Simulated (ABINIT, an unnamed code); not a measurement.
# CsBr (Pm-3m): Raman and infrared activity, part 2 of 2

Aim: Raman and infrared lines of CsBr (Pm-3m).

ABINIT 10.8.3; DFT LDA, scalar-relativistic, plane waves, PseudoDojo norm-conserving pseudopotentials.

So far. Step 3 (Ground state): The cell stands at -0.26 GPa: the relaxation ran with a smoothed and higher cutoff and on another k mesh. Step 5 (Zone-centre response): The acoustic modes at Γ come out as far as 0.1 cm⁻¹ from zero, where they should vanish, a small numerical error; the Born charges miss their sum rule by 1.8e-4 e, which is good. The relaxed cell has a = 4.138 Å (conventional setting).

The database entry behind the starting cell differs from later determinations by our own check (0.1 to 0.3 % short, probably kX units), so it need not match the best structure at ambient conditions.

**6. Zone-centre analysis**

anaddb reads the merged derivatives, imposes the acoustic sum rule and charge neutrality, and adds the LO-TO term along chosen directions.

anaddb.abi

```
ddb_filepath "gamma_DDB"
output_file "anaddb.abo"
outdata_prefix "anaddb"
asr 1
chneut 1
enunit 2
eivec 1
nph1l 1
qph1l 0.0 0.0 0.0 1.0
dieflag 1
nph2l 3
qph2l 
    1.0 0.0 0.0 0.0
    0.0 0.0 1.0 0.0
    1.0 1.0 1.0 0.0
nlflag 1
ramansr 1
alphon 1
prtmbm 1
```

mrgddb.in

```
gamma_DDB
merged
3
dfpt_gammao_DS2_DDB
dfpt_gammao_DS3_DDB
gso_DDB
```

The run is started by

```console
> mrgddb < mrgddb.in > mrgddb.log
> OMP_NUM_THREADS=1 anaddb anaddb.abi > anaddb.log
```

anaddb.abo, the main output file:

```text
[banners, grids, parts of the stress and lines that vanish by symmetry left out]
-outvars_anaddb: echo values of input variables ----------------------

 Flags :
[...]
Dielectric Tensor and Effective Charges
[...]
Effective charge tensors after
[...]
1          1       -0.000000000       -0.000000000       -0.000000000
[...]
1          2       -0.000000000       -0.000000000       -0.000000000
[...]
1          3       -0.000000000       -0.000000000       -0.000000000
[...]
2          1       -0.000000000       -0.000000000       -0.000000000
[...]
2          2       -0.000000000       -0.000000000       -0.000000000
[...]
2          3       -0.000000000       -0.000000000       -0.000000000
[...]
Phonon wavevector (reduced coordinates) :  0.00000  0.00000  0.00000
 Phonon energies in Hartree :
[...]
Phonon energies in meV     :
-  0.000000E+00  0.000000E+00  0.000000E+00  1.006579E+01  1.006579E+01
-  1.006579E+01
 Phonon frequencies in cm-1    :
-  0.000000E+00  0.000000E+00  0.000000E+00  8.118609E+01  8.118609E+01
-  8.118609E+01
 Phonon frequencies in Thz     :
-  0.000000E+00  0.000000E+00  0.000000E+00  2.433898E+00  2.433898E+00
-  2.433898E+00
 Phonon energies in Kelvin  :
-  0.000000E+00  0.000000E+00  0.000000E+00  1.168087E+02  1.168087E+02
-  1.168087E+02
[...]
-  1  0.00000000E+00  0.00000000E+00  1.60555247E-03
-     0.00000000E+00  0.00000000E+00  0.00000000E+00
-  2  0.00000000E+00  0.00000000E+00  1.60555259E-03
-     0.00000000E+00  0.00000000E+00  0.00000000E+00
[...]
-  1  0.00000000E+00  1.60555247E-03  0.00000000E+00
-     0.00000000E+00  0.00000000E+00  0.00000000E+00
-  2  0.00000000E+00  1.60555259E-03  0.00000000E+00
-     0.00000000E+00  0.00000000E+00  0.00000000E+00
[...]
-  1  1.60555247E-03  0.00000000E+00  0.00000000E+00
-     0.00000000E+00  0.00000000E+00  0.00000000E+00
-  2  1.60555259E-03  0.00000000E+00  0.00000000E+00
-     0.00000000E+00  0.00000000E+00  0.00000000E+00
[...]
-  1  0.00000000E+00  0.00000000E+00  1.24490851E-03
-     0.00000000E+00  0.00000000E+00  0.00000000E+00
-  2  0.00000000E+00  0.00000000E+00 -2.07067340E-03
-     0.00000000E+00  0.00000000E+00  0.00000000E+00
[...]
-  1  0.00000000E+00  1.24490851E-03  0.00000000E+00
-     0.00000000E+00  0.00000000E+00  0.00000000E+00
-  2  0.00000000E+00 -2.07067340E-03  0.00000000E+00
-     0.00000000E+00  0.00000000E+00  0.00000000E+00
[...]
-  1  1.24490851E-03  0.00000000E+00  0.00000000E+00
-     0.00000000E+00  0.00000000E+00  0.00000000E+00
-  2 -2.07067340E-03  0.00000000E+00  0.00000000E+00
-     0.00000000E+00  0.00000000E+00  0.00000000E+00
[...]
-     1          0.000000     0.000000    -0.000000     0.000000
-     2         -0.000000    -0.000000    -0.000000     0.000000
-     3         -0.000000     0.000000     0.000000     0.000000
-     4          0.000000    -0.000000     1.826258     1.826258
-     5         -0.000000     1.826258     0.000000     1.826258
-     6          1.826258    -0.000000     0.000000     1.826258
[...]
-   1     Real    0.0000E+00  0.0000E+00  0.0000E+00  0.0000E+00  0.0000E+00  0.0000E+00  0.0000E+00
[...]
-   2     Real    0.0000E+00  0.0000E+00  0.0000E+00  0.0000E+00  0.0000E+00  0.0000E+00  0.0000E+00
[...]
-   3     Real    0.0000E+00  0.0000E+00  0.0000E+00  0.0000E+00  0.0000E+00  0.0000E+00  0.0000E+00
[...]
-   4     Real    0.0000E+00  0.0000E+00  1.9469E-05  0.0000E+00  0.0000E+00  0.0000E+00  1.9469E-05
[...]
-   5     Real    0.0000E+00  1.9469E-05  0.0000E+00  0.0000E+00  0.0000E+00  0.0000E+00  1.9469E-05
[...]
-   6     Real    1.9469E-05  0.0000E+00  0.0000E+00  0.0000E+00  0.0000E+00  0.0000E+00  1.9469E-05
[...]
-         0.000000000       0.000000000       0.000000000
-         0.000000000       0.000000000       0.000000000
[...]
Phonon at Gamma, with non-analyticity in the
[...]
Phonon energies in Hartree :
[...]
Phonon energies in meV     :
-  0.000000E+00  0.000000E+00  0.000000E+00  1.006579E+01  1.006579E+01
-  1.460656E+01
 Phonon frequencies in cm-1    :
-  0.000000E+00  0.000000E+00  0.000000E+00  8.118609E+01  8.118609E+01
-  1.178098E+02
 Phonon frequencies in Thz     :
-  0.000000E+00  0.000000E+00  0.000000E+00  2.433898E+00  2.433898E+00
-  3.531850E+00
 Phonon energies in Kelvin  :
-  0.000000E+00  0.000000E+00  0.000000E+00  1.168087E+02  1.168087E+02
-  1.695021E+02
[...]
-  1  0.00000000E+00  0.00000000E+00  1.60555247E-03
[...]
-  2  0.00000000E+00  0.00000000E+00  1.60555259E-03
[...]
Phonon at Gamma, with non-analyticity in the
[...]
Phonon energies in Hartree :
[...]
Phonon energies in meV     :
-  0.000000E+00  0.000000E+00  0.000000E+00  1.006579E+01  1.006579E+01
-  1.460656E+01
 Phonon frequencies in cm-1    :
-  0.000000E+00  0.000000E+00  0.000000E+00  8.118609E+01  8.118609E+01
-  1.178098E+02
 Phonon frequencies in Thz     :
-  0.000000E+00  0.000000E+00  0.000000E+00  2.433898E+00  2.433898E+00
-  3.531850E+00
 Phonon energies in Kelvin  :
-  0.000000E+00  0.000000E+00  0.000000E+00  1.168087E+02  1.168087E+02
-  1.695021E+02
[...]
Phonon at Gamma, with non-analyticity in the
[...]
Phonon energies in Hartree :
[...]
Phonon energies in meV     :
-  0.000000E+00  0.000000E+00  0.000000E+00  1.006579E+01  1.006579E+01
-  1.460656E+01
 Phonon frequencies in cm-1    :
-  0.000000E+00  0.000000E+00  0.000000E+00  8.118609E+01  8.118609E+01
-  1.178098E+02
 Phonon frequencies in Thz     :
-  0.000000E+00  0.000000E+00  0.000000E+00  2.433898E+00  2.433898E+00
-  3.531850E+00
 Phonon energies in Kelvin  :
-  0.000000E+00  0.000000E+00  0.000000E+00  1.168087E+02  1.168087E+02
-  1.695021E+02
[...]
-  1  0.00000000E+00 -1.60555247E-03  0.00000000E+00
[...]
-  2  0.00000000E+00 -1.60555258E-03  0.00000000E+00
[...]
-  1  1.60555247E-03  0.00000000E+00  0.00000000E+00
[...]
-  2  1.60555258E-03  0.00000000E+00  0.00000000E+00
[...]
-  1  1.29545549E-04  8.08332063E-04 -9.37877613E-04
[...]
-  2 -2.15474889E-04 -1.34450981E-03  1.55998470E-03
[...]
-  1  1.00817463E-03 -6.16277050E-04 -3.91897577E-04
[...]
-  2 -1.67691069E-03  1.02506207E-03  6.51848615E-04
[...]
-         0.000000000       0.000000000       0.000000000
-         0.000000000       0.000000000       0.000000000
[...]
-         0.000000000       0.000000000       0.000000000
-         0.000000000       0.000000000       0.000000000
-         0.000000000       0.000000000       0.000000000
[...]
-         0.000000000       0.000000000       0.000000000
-         0.000000000       0.000000000       0.000000000
-         0.000000000       0.000000000       0.000000000
[...]
Direction                     Dielectric constant
[...]
0.00000   0.00000   1.00000      7.12125177
   1.00000   1.00000   1.00000      7.12125177
-
```

Read from the output:

| Quantity | Value |
| --- | --- |
| mean static dielectric constant | 7.121 |
| highest mode moved by the LO-TO term | 117.8 cm⁻¹ |

No LO-TO term; unit eigenvectors of the mass-weighted matrix, from anaddb's displacements. The modes at Γ (shares of kinetic energy by element, %):

| mode | frequency (cm⁻¹) | symmetry | Cs % | Br % |
| --- | --- | --- | --- | --- |
| 1 | 0.0 | acoustic | 62 | 38 |
| 2 | 0.0 | acoustic | 62 | 38 |
| 3 | 0.0 | acoustic | 62 | 38 |
| 4 | 81.2 | T1u | 38 | 62 |
| 5 | 81.2 | T1u | 38 | 62 |
| 6 | 81.2 | T1u | 38 | 62 |

Displacements in mode 4 (81.2 cm⁻¹), the largest set to 1:
```
Cs1  0.00  0.00  0.60
Br2  0.00  0.00 -1.00
```

Trace of the oscillator strength, degenerate modes summed. Lines of the infrared spectrum (strongest = 100):

| position (cm⁻¹) | lines merged | IR intensity, relative |
| --- | --- | --- |
| 81 | 3 | 100 |

Static dielectric tensor (ions relaxed, fixed cell):

```
7.12 0.00 0.00
0.00 7.12 0.00
0.00 0.00 7.12
```

The rule moves no optical mode by more than 0.1 cm⁻¹.

**7. Cross-check with the unnamed code**

The same cell, potentials and cutoff go through another code, on another k mesh. Its k mesh is centred on Γ.

This step: DFT LDA, scalar-relativistic, plane waves, PseudoDojo norm-conserving pseudopotentials (unnamed code).

input.yaml

```yaml
crystal:
  lattice:
    - [4.1379906639, 0.0, 0.0]
    - [0.0, 4.1379906639, 0.0]
    - [0.0, 0.0, 4.1379906639]
  atoms:
    - { symbol: Cs, position: [0.0, 0.0, 0.0] }
    - { symbol: Br, position: [0.5, 0.5, 0.5] }
kpoints:
  mp_grid: { grid: [6, 6, 6] }
hamiltonian:
  xc: lda
  pseudopotentials: { kind: nc, accuracy: standard }
scf:
  occupations: { method: fixed }
output:
  eigenvalues: true
basis:
  ecutwfc: 489.805
phonons:
  method: dfpt
  dielectric: true
  rigid_motions: translations
  raman: true
```

The run is started by

```console
> dft run input.yaml --threads 2 --pin off --max-ram 4096MiB --backend cpu --events-out ev --progress --plain --runs-dir out
```

What it wrote:

```text
Warning: basis.ecutwfc = 489.805 eV is below the records' recommended 653.07327 eV, and the density's cutoff is lower with it unless basis.ecutrho_ratio is high enough to keep the records' density cutoff: compare with a run at a higher cutoff
Engine: dft, aarch64-unknown-linux-gnu
Pseudopotentials: kind: nc
Pseudopotential: Cs, nc, valence charge 9, recommended cutoff 653.07327 eV (normal), Cs.nc.paw (PseudoDojo's, or run here from an input of PseudoDojo's; its table is named by hamiltonian.pseudopotentials.accuracy)
Pseudopotential: Br, nc, valence charge 7, recommended cutoff 598.650497 eV (normal), Br.nc.paw (PseudoDojo's, or run here from an input of PseudoDojo's; its table is named by hamiltonian.pseudopotentials.accuracy)
Functional definition: SPW92
  exchange = slater_x
  correlation = pw_c
Crystal: 2 atoms, lattice volume = 70.855 Å³
Basis set: ecut = 489.805 eV, 1743 PW (Γ), exchange–correlation on 60×60×60 points (8 copies of the dense FFT grid, shifted against one another)
Bands: 12, of which v1, the nominal top of the filled ones, is band 8 counted from 1 (7 counted from 0)
Symmetry: 48 space group operations
k-points: 40 of 216 (irreducible under 8 space group operations, time reversal used)
Non-local potential: Cs, projectors of the file, l = 0: 2, l = 1: 2, l = 2: 2, l = 3: 2
Non-local potential: Br, projectors of the file, l = 0: 2, l = 1: 2, l = 2: 2
Initial density: superposition of atomic densities (chi_scale 0.1, normalization cell, long waves kept (reshape's long-wave potential 0.00 eV rms))
Initial wavefunctions: pseudopotential atomic-orbital guess
Functional: x = slater, c = lda
SCF iter   1: F=—  HF=-1071.438457 eV  |F-HF|=—  |Δ(HF+E_count)|=         —  Δρ=2.92e-2  dr2=1.34e0  ethr=3.10e-3  ⟨swp⟩=5.8  Hψ=2827  notcnv=0  defer=66
preconditioner: auto → none  [insulator: Δε(μ)=3.288 eV  Ē_g=11.477 eV  n_scr=6 (ndim 8)  ℏωp=16.5 eV  f_vac=0.000  ε∞_Penn≈3.1]
SCF iter   2: F=—  HF=-1070.923118 eV  |F-HF|=—  |Δ(HF+E_count)|=   5.15e-1  Δρ=7.11e-3  dr2=5.73e-2  ethr=3.10e-3  ⟨swp⟩=3.0  Hψ=1293  notcnv=0  defer=68
SCF iter   3: F=—  HF=-1070.907411 eV  |F-HF|=—  |Δ(HF+E_count)|=   1.57e-2  Δρ=2.33e-3  dr2=4.35e-3  ethr=3.58e-4  ⟨swp⟩=2.3  Hψ=1012  notcnv=0  defer=77
SCF iter   4: F=—  HF=-1070.907334 eV  |F-HF|=—  |Δ(HF+E_count)|=   7.72e-5  Δρ=4.62e-4  dr2=1.06e-4  ethr=2.72e-5  ⟨swp⟩=3.0  Hψ=877  notcnv=0  defer=78
SCF iter   5: F=—  HF=-1070.907367 eV  |F-HF|=—  |Δ(HF+E_count)|=   3.31e-5  Δρ=2.59e-5  dr2=8.34e-7  ethr=6.63e-7  ⟨swp⟩=1.4  Hψ=593  notcnv=0  defer=69
SCF iter   6: F=—  HF=-1070.907368 eV  |F-HF|=—  |Δ(HF+E_count)|=   7.93e-7  Δρ=8.07e-6  dr2=6.31e-8  ethr=5.22e-9  ⟨swp⟩=2.0  Hψ=722  notcnv=0  defer=39
SCF iter   7: F=—  HF=-1070.907368 eV  |F-HF|=—  |Δ(HF+E_count)|=   5.33e-9  Δρ=1.57e-6  dr2=2.60e-9  ethr=3.94e-10  ⟨swp⟩=2.4  Hψ=780  notcnv=0  defer=39
SCF iter   8: F=—  HF=-1070.907368 eV  |F-HF|=—  |Δ(HF+E_count)|=   1.02e-9  Δρ=3.46e-7  dr2=1.70e-10  ethr=1.63e-11  ⟨swp⟩=2.2  Hψ=746  notcnv=0  defer=39
SCF iter   9: F=-1070.907368 eV  HF=-1070.907368 eV  |F-HF|=4.77e-12  |Δ(HF+E_count)|=  4.50e-11  Δρ=6.01e-8  dr2=5.97e-12  ethr=1.00e-12  ⟨swp⟩=10.5  Hψ=3779  notcnv=0
SCF 1 converged in 9 iterations: F = -1070.907368 eV  dr2 = 5.97e-12
DFPT response loops at Γ: preconditioner auto → none (the input reference at scf.mixing.eps_inf says where Resta's filter doesn't serve); β = 0.50; Broyden in place of MSR1
── the response to a field inside a basis, on 8×8×8 k-points: an SCF that follows is theirs, and a resumed run solves both again ──
Bands: 9, of which v1, the nominal top of the filled ones, is band 8 counted from 1 (7 counted from 0)
k-points: 20 of 512
Initial density: handed on by an earlier stage of this run
Initial wavefunctions: pseudopotential atomic-orbital guess (no wavefunctions were taken with the density)
Eigensolver: Dense (20 Hₖ)
SCF iter   1: F=—  HF=-1070.913448 eV  |F-HF|=—  |Δ(HF+E_count)|=         —  Δρ=3.48e-4  dr2=1.12e-5  ethr=1.00e-1
preconditioner: auto → none  [insulator: Δε(μ)=4.785 eV  Ē_g=10.800 eV  n_scr=6 (ndim 8)  ℏωp=16.5 eV  f_vac=0.000  ε∞_Penn≈3.3]
SCF iter   2: F=—  HF=-1070.913454 eV  |F-HF|=—  |Δ(HF+E_count)|=   6.08e-6  Δρ=1.70e-4  dr2=2.31e-6  ethr=7.00e-8
SCF iter   3: F=—  HF=-1070.913456 eV  |F-HF|=—  |Δ(HF+E_count)|=   2.42e-6  Δρ=3.31e-5  dr2=2.78e-7  ethr=1.44e-8
SCF iter   4: F=—  HF=-1070.913456 eV  |F-HF|=—  |Δ(HF+E_count)|=   6.22e-9  Δρ=1.82e-6  dr2=6.65e-10  ethr=1.74e-9
SCF iter   5: F=-1070.913456 eV  HF=-1070.913456 eV  |F-HF|=2.73e-12  |Δ(HF+E_count)|=  1.82e-10  Δρ=3.43e-7  dr2=3.30e-11  ethr=4.15e-12
SCF 1 converged in 5 iterations: F = -1070.913456 eV  dr2 = 3.30e-11
DFPT response loops at Γ: mixed as the last ones told, above
DFPT response loops at Γ: mixed as the last ones told, above
SCF converged after 9 iterations
Free energy (F): -1070.907368 eV
Harris-Foulkes:  -1070.907368 eV  (|F-HF|=4.77e-12)
Internal energy: -1070.907368 eV  (E = F + TS)
E sigma→0 (E₀):  -1070.907368 eV
Fermi energy:    3.819853 eV
--- Per-component energies (eV) ---
  E_band       = -45.932864
  E_kinetic    = 261.484896
  E_local      = -447.164067  (includes V_loc(G=0)·N_el)
  E_nonlocal   = 154.754901
  E_hartree    = 106.891926
  E_xc         = -329.293803
  E_vxc        = -228.792428  (∫ρ·V_xc dr)
  E_ewald      = -817.581221
  E_smearing   = -0.000000  (= −TS)
  E_closure    = -0.000000  (closes the sum)
  Σ components = -1070.907368   (vs F -1070.907368, Δ=0.00e0)
--- Band table (eV; the first three rows and the last of 40) ---
  k-point 0: bands = [... 4 lower, -2.3578, 3.8199, 3.8199, 3.8199, 8.3497, 8.3497, 8.3738, 13.2056]
  k-point 1: bands = [... 4 lower, -2.3173, 3.2921, 3.7401, 3.7401, 8.5459, 9.0632, 9.1482, 13.0086]
  k-point 2: bands = [... 4 lower, -2.2329, 2.4913, 3.5754, 3.5754, 9.0783, 10.5828, 10.7801, 12.5696]
  k-point 39: bands = [... 4 lower, -2.9007, 2.2828, 2.2828, 2.2828, 12.5225, 12.5225, 12.5225, 13.2494]
--- Phonons (Γ-DFPT): 2 representative perturbations + reference, on 40 of 216 k-points (Σ response iterations 6) ---
  k mesh reduced under 8 symmetry operations, with k and −k counted as one. Each operation leaves every solved perturbation unchanged. A smaller set is not considered because the run solves the response to a homogeneous field
  ASR residual: 2.476e-5 → 0.000e0 eV/Å²; symmetrization residual: 6.378e-6 eV/Å²
  ASR residual per site (eV/Å²): 2.95e-6 2.48e-5
  Γ frequencies (cm⁻¹): 0.00 0.00 0.00 81.16 81.16 81.16
  ε∞ (high-frequency dielectric tensor):
        3.383871     0.000000     0.000000
        0.000000     3.383871     0.000000
        0.000000     0.000000     3.383871
  ε⁰ (static dielectric tensor: ions relaxed, cell fixed):
        7.126425     0.000000     0.000000
        0.000000     7.126425     0.000000
        0.000000     0.000000     7.126425
  ε⁰ − ε∞ (ionic part):
        3.742554     0.000000     0.000000
        0.000000     3.742554     0.000000
        0.000000     0.000000     3.742554
  softest optical mode at Γ: 81.16 cm⁻¹; the repairs (sum rule, projections) moved no ω² at Γ by more than (0.46 cm⁻¹)²
  Born effective charges Z* (e; rows j = field, columns β = displacement):
    site 0:
         1.33102    0.00000    0.00000
        -0.00000    1.33102   -0.00000
         0.00000   -0.00000    1.33102
    site 1:
        -1.33102   -0.00000    0.00000
         0.00000   -1.33102    0.00000
         0.00000    0.00000   -1.33102
  Z* charge neutrality: 1.319e-5 e pre-enforcement
  solved inside a basis spanned on kpoints, on 8×8×8 k-points: ε∞ is read to err by 7.7e-3, Z* by 1.0e-2 e (field_mesh: kpoints solves on kpoints); Z* is corrected for what the basis lacks
  Raman tensors (in the event stream and the table raman_tensors.tsv): an entry may err by 3.3e-3 Å², one of the second-order susceptibility by 7.6e-20 pm/V (basis, points and sum rule); their sum over the sites missed zero by 7.623e-21 Å² ahead of its enforcement
  optical modes at Γ without the LO–TO term, one row a degenerate level:
      ω (cm⁻¹)  modes    IR ((D/Å)²/amu)  static Raman (Å⁴/amu)  depolarisation
         81.16      3             2.4572                 0.0000               —
  optical modes at Γ + LO–TO along q̂ = [1.0000, 0.0000, 0.0000]:
      ω (cm⁻¹)  modes    IR ((D/Å)²/amu)  static Raman (Å⁴/amu)  depolarisation
         81.16      2             1.6381                 0.0000               —
        117.79      1             0.8191                 0.0000               —
  optical modes at Γ + LO–TO along q̂ = [0.0000, 1.0000, 0.0000]:
      ω (cm⁻¹)  modes    IR ((D/Å)²/amu)  static Raman (Å⁴/amu)  depolarisation
         81.16      2             1.6381                 0.0000               —
        117.79      1             0.8191                 0.0000               —
  optical modes at Γ + LO–TO along q̂ = [0.0000, 0.0000, 1.0000]:
      ω (cm⁻¹)  modes    IR ((D/Å)²/amu)  static Raman (Å⁴/amu)  depolarisation
         81.16      2             1.6381                 0.0000               —
        117.79      1             0.8191                 0.0000               —
```

The job ended after 75 s (2 threads; peak memory 0.54 GiB; 2.5 min of CPU time).

Numbers from this step:

| Item | Value |
| --- | --- |
| sum-rule residual before enforcement | 2.48e-5 eV/Å² |
| miss of the charge sum rule | 1.32e-5 e |
| estimated error of the dielectric tensor | 0.007661 |
| estimated error of the Born charges | 0.01000 e |
| highest optical zone-centre mode (no LO-TO term) | 81.16 cm⁻¹ |
| lowest optical zone-centre mode | 81.16 cm⁻¹ |
| mean high-frequency dielectric constant | 3.384 |
| mean static dielectric constant | 7.126 |

Transverse modes. Lines of the infrared spectrum (strongest = 100):

| position (cm⁻¹) | label | IR intensity ((D/Å)²/amu), degenerate modes summed, relative |
| --- | --- | --- |
| 81 | T1u | 100 |

**8. The two compared: ABINIT PseudoDojo and the unnamed code, PseudoDojo**

Numbers from this step:

```
root-mean-square difference : 0.03 cm⁻¹
largest difference          : 0.03 cm⁻¹
```

Frequencies side by side, by row:

| q (reciprocal lattice) | mode | ABINIT PseudoDojo (cm⁻¹) | unnamed code, PseudoDojo (cm⁻¹) |
| --- | --- | --- | --- |
| 0 0 0 | 1 | 0 | 0 |
| 0 0 0 | 2 | 0 | 0 |
| 0 0 0 | 3 | 0 | 0 |
| 0 0 0 | 4 | 81.19 | 81.16 |
| 0 0 0 | 5 | 81.19 | 81.16 |
| 0 0 0 | 6 | 81.19 | 81.16 |

The two runs side by side. Further quantities:

| quantity | ABINIT PseudoDojo | unnamed code, PseudoDojo |
| --- | --- | --- |
| mean ε∞ | 3.382 | 3.384 |
| largest Born charge in size (e; the first before, the second after the charge sum rule) | 1.331 | 1.331 |
| summed IR intensity ((D/Å)²/amu) | 2.456 | 2.457 |
| summed Raman activity (Å⁴/amu) | 0 | 0 |

At the zone centre the largest difference (acoustic modes at Γ apart) is 0.04 % of the highest mode.

**9. Summary of results**

```yaml
space_group_after_relaxation: Pm-3m
volume_per_atom: 35.4 Å³
highest_optical_zone_centre_mode_no_lo_to_term: 81.2 cm⁻¹
highest_mode_moved_by_the_lo_to_term: 117.8 cm⁻¹
mean_high_frequency_dielectric_constant: 3.38
largest_born_charge_in_size_third_of_the_trace: 1.33 e
mean_static_dielectric_constant: 7.12
imaginary_optical_modes_at_the_zone_centre_no_q_mesh_in_this_session: none
largest_difference_from_dft_pseudodojo: 0.03 cm⁻¹
```

No mode is Raman active in this structure; the strongest infrared line lies at 81 cm⁻¹. At the LDA level the optical modes of CsBr (Pm-3m) at the zone centre (no LO-TO term) lie at 81 cm⁻¹. Along the directions run, the highest mode that the macroscopic field moves lies at 118 cm⁻¹. Lattice motion raises the mean dielectric constant from 3.382 to 7.121. The Born charge of Br is -1.331 e against a formal charge of -1, somewhat above it. The Lyddane-Sachs-Teller relation holds: (ωLO/ωTO)² is 2.11 and ε₀/ε∞ is 2.11. ABINIT PseudoDojo and the unnamed code, PseudoDojo agree to 0.03 cm⁻¹ (0.04 % of the highest mode compared) on all solved modes but the acoustic ones at Γ, without the LO-TO term. These are harmonic frequencies at zero temperature: anharmonic shifts and linewidths and thermal expansion are left out. Spin-orbit coupling is left out, which can matter for the heavy elements here. The unnamed code warns that the cutoff lies 25 % under the one recommended for these files; agreement at one cutoff is not convergence.

[Host names and launcher messages were left out of these logs when they were recorded.]

[Logs are printed without paths, hosts, clocks, repeated set-up lines and the standing remarks that a program may print on its own settings, such as how far it seeks lower states.]

[Hosts, paths, dates, database ids (printed as entryN), source tags and the programs' standing remarks are cut or masked in the printed files.]
